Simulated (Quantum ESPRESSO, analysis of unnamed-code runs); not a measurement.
## V_O in ScOF (P2_1/c): configuration coordinates (+1/0) (Quantum ESPRESSO)

The cell holds 47 atoms: 16 Sc, 15 O and 16 F. Cell: a = 9.350 Å, b = 8.309 Å, c = 9.350 Å, α = 109.9°, β = 114.4°, γ = 108.8°. It derives from ScOF. Nearest the centre at fractional (0.633, 0.529, 0.650): Sc16 at 2.06 Å, Sc1 at 2.08 Å, Sc12 at 2.09 Å, Sc7 at 2.14 Å, O23 at 2.47 Å, F42 at 2.48 Å, O17 at 2.51 Å, O20 at 2.53 Å.

| Property | Result |
| --- | --- |
| method | Quantum ESPRESSO plane-wave DFT, LDA, GBRV 1.5 LDA potentials; relaxation of all atoms of a defect supercell at fixed charge in a uniform background (and 2 further levels or steps) |
| program | Quantum ESPRESSO 7.5 and analysis of the unnamed code runs 0.2.0 |
| settings of one run | cutoff 612.256 eV, 197 bands, valence F: 7.0, O: 6.0, Sc: 11.0 e, potential kinds F: us, O: us, Sc: us, LDA form PZ81 |
| cost | 10 runs, 51 min in all on 4 MPI ranks of Arm Neoverse N1, shared host (the runs of this entry) |
| notes | These are differences at fixed charge from uncorrected cell energies; ions beyond the cell can’t answer, so in an ionic host they are too small. No level is placed here, since that needs the host’s edges and a correction. Limits: one start from small random displacements, which can miss a deeper distorted minimum; one cell of 47 atoms at the zone centre, images 8.3 Å apart; that one point can miss the host’s band edges, so a level near an edge may be bound by the sampling alone; LDA makes the gap too small and tends to spread out bound carriers. |
| ΔQ | 1.47 amu½ Å |
| relaxation energy of charge plus 1 | 0.42 eV |
| relaxation energy of charge 0 | 0.38 eV |
| Huang–Rhys factor of charge 0 | 10.0 |

The change of charge moves the atoms by ΔQ = 1.47 amu½ Å, and the cell's lattice takes up 0.42 eV (charge +1) and 0.38 eV (charge 0). From the minimum of charge 0 to that of charge +1 the largest moves are 0.07 to 0.10 Å, by 4 Sc and 1 F atoms, 2.1 to 2.5 Å from the defect's centre.

[Hosts, paths, dates, database ids (printed as entryN), source tags and the programs' standing remarks are cut or masked in the printed files.]
